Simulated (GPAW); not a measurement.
# Bands by layer and vacuum level of the (100) face of bcc Cs (6-atom slab), part 2 of 3

How far below the vacuum do the levels of the (100) face of bcc Cs (6-atom slab) lie, and where along the normal do they sit? Spin–orbit coupling is left out of the bands unless a step names it.

GPAW 26.7.0; DFT, PBEsol, PAW datasets of GPAW, plane waves, scalar-relativistic.

So far: Starting point; Relaxing the atoms.

### 3. Layer-resolved bands, DOS and potential

The main run: bands along the zone's path, each state's share in the top and middle regions, the DOS and the planar potential.

run.py

```python
import json
import numpy as np
from ase import Atoms
from ase.parallel import paropen
from gpaw import GPAW, PW, FermiDirac, Mixer, MixerDif, setup_paths

setup_paths.insert(0, '.')
atoms = Atoms(['Cs', 'Cs', 'Cs', 'Cs', 'Cs', 'Cs'],
              cell=[[6.067, 0.0, 0.0], [0.0, 6.067, 0.0], [0.0, 0.0, 28.1675]],
              scaled_positions=[[1.0, 1.0, 0.769238], [0.5, 0.5, 0.661543], [1.0, 1.0, 0.553848], [0.5, 0.5, 0.446152], [1.0, 1.0, 0.338457], [0.5, 0.5, 0.230762]],
              pbc=(True, True, True))
params = dict(mode=PW(420),
              xc='PBEsol',
              kpts={'size': (6, 6, 1), 'gamma': True},
              occupations=FermiDirac(0.05),
              nbands=-34,
              maxiter=200,
              txt='gs.txt',
              mixer=Mixer(0.05, 8, 80))
atoms.calc = calc = GPAW(**params)
atoms.get_potential_energy()
ef = calc.get_fermi_level()
nk, ns = len(calc.get_ibz_k_points()), calc.get_number_of_spins()
out = dict(free=atoms.get_potential_energy(force_consistent=True), ef=ef, nel=calc.get_number_of_electrons(), cell=atoms.cell[:], frac=atoms.get_scaled_positions(wrap=False),
           eig=[[calc.get_eigenvalues(k, s) for k in range(nk)] for s in range(ns)], forces=atoms.get_forces(apply_constraint=False))
out['v'] = calc.get_electrostatic_potential().mean(axis=(0, 1))
out['site_potential'] = calc.get_atomic_electrostatic_potentials()
dos = calc.dos(shift_fermi_level=False)
e = ef + np.arange(-30, 12, 0.05)
out['e'], out['dos'] = e - ef, dos.raw_dos(e, width=0.15)
kpts = [[0.5, 0.5, 0.0], [0.475, 0.475, 0.0], [0.45, 0.45, 0.0], [0.425, 0.425, 0.0], ..., [0.5, 0.464286, 0.0]]  # list cut here
bands = calc.fixed_density(kpts=kpts, symmetry='off', txt='bands.txt', convergence={'bands': -8})
out['band_e'] = [[bands.get_eigenvalues(k, s) for k in range(len(kpts))] for s in range(ns)]
bands.write('bands.gpw', mode='all')
with paropen('out.json', 'w') as f:
    json.dump(out, f, default=lambda a: a.tolist())
```

Started as:

```bash
gpaw-setup -f PBEsol Cs > setup.log
OMP_NUM_THREADS=1 mpirun -n 4 gpaw python run.py > run.log
```

Numbers of over 12 decimals in the logs are rounded to 6 here.

The log of the run:

```text
__  _  _
 | _ |_)|_||  |
 |__||  | ||/\| - 26.7.0

units:  Angstrom and eV
cores:  4
OpenMP: True

Versions:

Paths:

Git-hashes:

OMP_NUM_THREADS: 1

Environment variables:
  GPAW_CPUPY:          False
  GPAW_DEBUG:          False
  GPAW_MPI_BACKEND:    cgpaw
  GPAW_MPI_OPTIONS:    None
  GPAW_NO_C_EXTENSION: False
  GPAW_NO_GPU_MPI:     False
  GPAW_TRACE:          False
  GPAW_USE_GPUS:       False

Input parameters:
  mode=PW(ecut=420.0),
  kpts=MonkhorstPack(size=(6, 6, 1), gamma=True),
  maxiter=200,
  mixer=Pulay(name='pulay', nmaxold=8, beta=0.05, weight=80, sigma=0.015, g_ss=None),
  nbands=-34,
  occupations=Occupations(name='fermi-dirac', width=0.05, fixmagmom=False),
  xc=XC(name='PBEsol')

Diagonalizing LCAO Hamiltonian
Converting LCAO to pw mode
     .--------------.
    /|              |
   / |              |
  /  |              |
 *   |              |
 |   |              |
 |   |              |
 |   |              |
 |   |              |
 |   |              |
 |   |              |
 |   |              |
 Cs  |              |
 |   |              |
 |   |     Cs       |
 |   |              |
 |   |              |
 |   |              |
 |   |              |
 |   |              |
 Cs  |              |
 |   |     Cs       |
 |   |              |
 |   |              |
 |   |              |
 |   |              |
 |   |              |
 Cs  |              |
 |   |              |
 |   |     Cs       |
 |   |              |
 |   |              |
 |   |              |
 |   |              |
 |   |              |
 |   .--------------.
 |  /              /
 | /              /
 |/              /
 *--------------*

Atoms  # Å, Bohr magnetons
|   | symbol |        x |        y |         z |    initial magnetic moments |
|---|--------|----------|----------|-----------|-----------------------------|
| 0 |     Cs | 6.067000 | 6.067000 | 21.667511 | ( 0.0000,  0.0000,  0.0000) |
| 1 |     Cs | 3.033500 | 3.033500 | 18.634012 | ( 0.0000,  0.0000,  0.0000) |
| 2 |     Cs | 6.067000 | 6.067000 | 15.600514 | ( 0.0000,  0.0000,  0.0000) |
| 3 |     Cs | 3.033500 | 3.033500 | 12.566986 | ( 0.0000,  0.0000,  0.0000) |
| 4 |     Cs | 6.067000 | 6.067000 |  9.533488 | ( 0.0000,  0.0000,  0.0000) |
| 5 |     Cs | 3.033500 | 3.033500 |  6.499989 | ( 0.0000,  0.0000,  0.0000) |

Unit cell  # Å
| periodic |        x |        y |         z |   lengths |    angles |
|----------|----------|----------|-----------|-----------|-----------|
|      yes | 6.067000 | 0.000000 |  0.000000 |  6.067000 | 90.000000 |
|      yes | 0.000000 | 6.067000 |  0.000000 |  6.067000 | 90.000000 |
|      yes | 0.000000 | 0.000000 | 28.167500 | 28.167500 | 90.000000 |

Number of symmetries: 8
Symmetry operations  # r_c * U_cc + t_c -> r_c
|   | kind |            matrix            |
|---|------|------------------------------|
| 0 |  E   |  1, 0, 0,  0, 1, 0,  0, 0, 1 |
| 1 |  σ   |  1, 0, 0,  0,-1, 0,  0, 0, 1 |
| 2 |  σ   |  0, 1, 0,  1, 0, 0,  0, 0, 1 |
| 3 |  C4  |  0, 1, 0, -1, 0, 0,  0, 0, 1 |
| 4 |  C4  |  0,-1, 0,  1, 0, 0,  0, 0, 1 |
| 5 |  σ   |  0,-1, 0, -1, 0, 0,  0, 0, 1 |
| 6 |  σ   | -1, 0, 0,  0, 1, 0,  0, 0, 1 |
| 7 |  C2  | -1, 0, 0,  0,-1, 0,  0, 0, 1 |

BZ-sampling:
  Number of BZ points: 36
  Number of IBZ points: 10

  Monkhorst-Pack size: [6, 6, 1]
  Monkhorst-Pack shift: [0.083333, 0.083333, 0.0]

K-points  # in reciprocal-cell coordinates
|   |                                coordinates |     weight |
|---|--------------------------------------------|------------|
| 0 | (  0.00000000,   0.00000000,   0.00000000) | 0.02777778 |
| 1 | (  0.16666667,   0.00000000,   0.00000000) | 0.11111111 |
| 2 | (  0.16666667,   0.16666667,   0.00000000) | 0.11111111 |
| 3 | (  0.33333333,   0.00000000,   0.00000000) | 0.11111111 |
| 4 | (  0.33333333,   0.16666667,   0.00000000) | 0.22222222 |
| 5 | (  0.33333333,   0.33333333,   0.00000000) | 0.11111111 |
| 6 | (  0.50000000,   0.00000000,   0.00000000) | 0.05555556 |
| 7 | (  0.50000000,   0.16666667,   0.00000000) | 0.11111111 |
| 8 | (  0.50000000,   0.33333333,   0.00000000) | 0.11111111 |
| 9 | (  0.50000000,   0.50000000,   0.00000000) | 0.02777778 |

Plane wave coefficients: 20312
Cutoff: 420.0 eV

Spin-components: 1 (collinear spins)
Bands:           61
Projectors:      30
Spin-degeneracy: 2
Datatype:        complex128

  Storage: CPU
  Wave functions: 197_727_840 bytes (49_431_960 per core)
  Projectors: 64_828_800 bytes (16_207_200 per core)

Parallelization:
  kpt:    2
  domain: 2
  band:   1

Density:
  Valence electrons: 54.0
  Components: 1
  Grid points: [ 30  30 135]
  Charge: 0.0  # |e|

Potential:
  Grid points: [ 30  30 135]

species:
  Cs:
    name:    Caesium
    Z:       55.0
    valence: 9
    core:    46
    charge:  0.0  # [|e|]
    compensation charges:
      type: gauss
      rc: 0.33  # [Å]
      lmax: 2
    cutoffs:
      filter: 2.06  # [Å]
      core: 2.51  # [Å]
    projectors
    | kind |    occ | energy [eV] | rcut [Å] |
    |------|--------|-------------|----------|
    |   5s |  2.000 |     -26.762 |    1.164 |
    |   6s |  1.000 |      -2.083 |    1.164 |
    |   5p |  6.000 |     -13.550 |    1.058 |
    |    p |        |      13.661 |    1.058 |
    |    d |        |       0.000 |    1.058 |

    Using partial waves for Cs as LCAO basis

Reference energy: -1270290.416714  # eV

eigensolver:
  PPCG
  Converge bands: occupied
  niter=2

density mixing:
  Pulay-Mixer
  Linear mixing parameters: 0.05
  Old densities: 8
  Fourier metric: weight=80, sigma=0.015

occupation numbers:
  Fermi-Dirac:
    width: 0.0500  # eV

poisson solver:
  ecut: 3360.0  # eV

xc functional:
  name: PBEsol with 2 nearest neighbor stencil

Initialization done in: 2.087 s

convergence criteria:
- Maximum [total energy] change in last 3 cyles: 0.0005 eV / valence electron
- Maximum integral of absolute [dens]ity change: 0.0001 electrons / valence electron
- Maximum integral of absolute [eigenst]ate change: 4e-08 eV^2 / valence electron
maximum number of iterations: 200

SCF iterations
|iter     |     time |      energy | eigst |  dens |
|---------|----------|-------------|-------|-------|
|iter:   1|       0s |   -6.527553 | +0.49 |       |
|iter:   2|       3s |   -7.018523 | -1.47 | -1.04 |
|iter:   3|       5s |   -6.018663 | -2.23 | -1.06 |
|iter:   4|       8s |   -5.400825 | -2.42 | -1.24 |
|iter:   5|      10s |   -5.120168 | -2.40 | -1.42 |
|iter:   6|      13s |   -5.106490 | -3.51 | -1.62 |
|iter:   7|      16s |   -5.099247c| -3.99 | -1.62 |
|iter:   8|      18s |   -5.112859c| -3.45 | -1.81 |
|iter:   9|      21s |   -5.098997c| -4.22 | -2.00 |
|iter:  10|      23s |   -5.094629c| -4.48 | -2.30 |
|iter:  11|      26s |   -5.094673c| -5.75 | -2.69 |
|iter:  12|      28s |   -5.094738c| -7.08 | -2.78 |
|iter:  13|      31s |   -5.095011c| -5.94 | -2.82 |
|iter:  14|      33s |   -5.095037c| -6.71 | -3.44 |
|iter:  15|      36s |   -5.095035c| -7.30 | -3.75 |
|iter:  16|      37s |   -5.095039c| -7.66c| -4.05c|

Converged in 16 steps
SCF loop duration: 39.734 s (2.483 s/step)
Energy contributions relative to reference atoms: (reference = -1270290.416714)

Energy contributions:
  Kinetic:           2.524313
  Coulomb:          -1.394809
  Zero:             -0.251368
  External:          0.000000
  Xc:               -5.942573
  Entropy:          -0.061203
  Spinorbit:         0.000000
  ----------------------------
  Free energy:      -5.125641
  Extrapolated:     -5.095039

dipole moment: (-102.599020, -102.599020, -0.000191)  # |e|*Ang

Fermi level: 0.633
Eigenvalues  # (at kpt = [0.000, 0.000, 0.000])
| band index |      eig [eV] | occ [0-2] |
|------------|---------------|-----------|
|          0 |       -23.494 |     2.000 |
|        ... |               |           |
|         20 |        -9.937 |     2.000 |
|         21 |        -9.926 |     2.000 |
|         22 |        -9.918 |     2.000 |
|         23 |        -9.918 |     2.000 |
|         24 |        -0.970 |     2.000 |
|         25 |        -0.675 |     2.000 |
|         26 |        -0.205 |     2.000 |
|         27 |         0.367 |     1.990 |
|         28 |         0.879 |     0.014 |
|         29 |         1.214 |     0.000 |
|         30 |         1.341 |     0.000 |
|         31 |         1.542 |     0.000 |
|         32 |         1.732 |     0.000 |
|         33 |         1.896 |     0.000 |
|         34 |         1.900 |     0.000 |
|         35 |         2.420 |     0.000 |
|        ... |               |           |
|         60 |         4.200 |     0.000 |

No gap
No difference between direct/indirect transitions

Forces  # eV/Ang
|        x |       y |        z |
|----------|---------|----------|
|  0.00000 | 0.00000 | -0.00559 |  # Cs   0
| -0.00000 | 0.00000 | -0.02254 |  # Cs   1
|  0.00000 | 0.00000 |  0.01456 |  # Cs   2
|  0.00000 | 0.00000 | -0.01347 |  # Cs   3
|  0.00000 | 0.00000 |  0.02076 |  # Cs   4
|  0.00000 | 0.00000 |  0.00951 |  # Cs   5

Force computation time: 0.231  # s
```

It took 5.4 min on 4 MPI ranks of AMD EPYC 9R45, shared host; 22 min of CPU time.

This step gave:

* DOS at the Fermi level: 7.249 states/eV/cell

A(k,E), total over k along the path and E. Zero: Fermi level.

Ten even steps from '0' (0.0 eV⁻¹) to '9' (18.0 eV⁻¹), each cell a mean:
```
233222235555555544444443333332
112222224689999876544332222211
443334555532223455667765443344
445566544322222333333345665544
877665543333333333333333345778
333322211112222222211111223333
111111111111111111133444332211
000011111110001111111111000000
000000111111111111100000000000
000000000011111000000000000000
000000000000000000000000000000
000000000000000000000000000000
000000000000000000000000000000
000000000000000000000000000000
000000000000000000000000000000
000000000000000000000000000000
000000000000000000000000000000
000000000000000000000000000000
000000000000000000000000000000
000000000000000000000000000000
000000000000000000000000000000
000000000000000000000000000000
```
Columns: k along the path (Å⁻¹) from 0 to 1.77; rows upwards: E (eV) from -7.7 to 3.07.

A(k,E), top over k along the path and E. Zero: Fermi level.

Ten even steps from '_' (0.00 eV⁻¹) to '@' (3.29 eV⁻¹), each cell a mean:
```
--====----------==========++++++========--------------==----
::--======------++**##############****++====------======--::
@@%%**++++**####++==--::::::----==++****##%%%%##********%%@@
++++********++++======------==========--------====++****++++
####**++++====----::::--------::::----============++++**####
------::::::::....................::::::......::::----------
____..................................::--------::::....____
__________................................__________________
______________......................________________________
____________________________________________________________
____________________________________________________________
____________________________________________________________
____________________________________________________________
____________________________________________________________
____________________________________________________________
____________________________________________________________
____________________________________________________________
____________________________________________________________
____________________________________________________________
____________________________________________________________
____________________________________________________________
____________________________________________________________
```
Columns: k along the path (Å⁻¹) from 0 to 1.77; rows upwards: E (eV) from -7.7 to 3.07.

[end of part 2 of 3]

[Logs are printed without paths, hosts, clocks, repeated set-up lines and the standing remarks that a program may print on its own settings, such as how far it seeks lower states.]

[Hosts, paths, dates, database ids (printed as entryN), source tags and the programs' standing remarks are cut or masked in the printed files.]

[Maps of the electrostatic potential energy from the unnamed code leave out the sawtooth potential of an applied field or a dipole correction, so their vacuum need not be flat; work functions include it.]
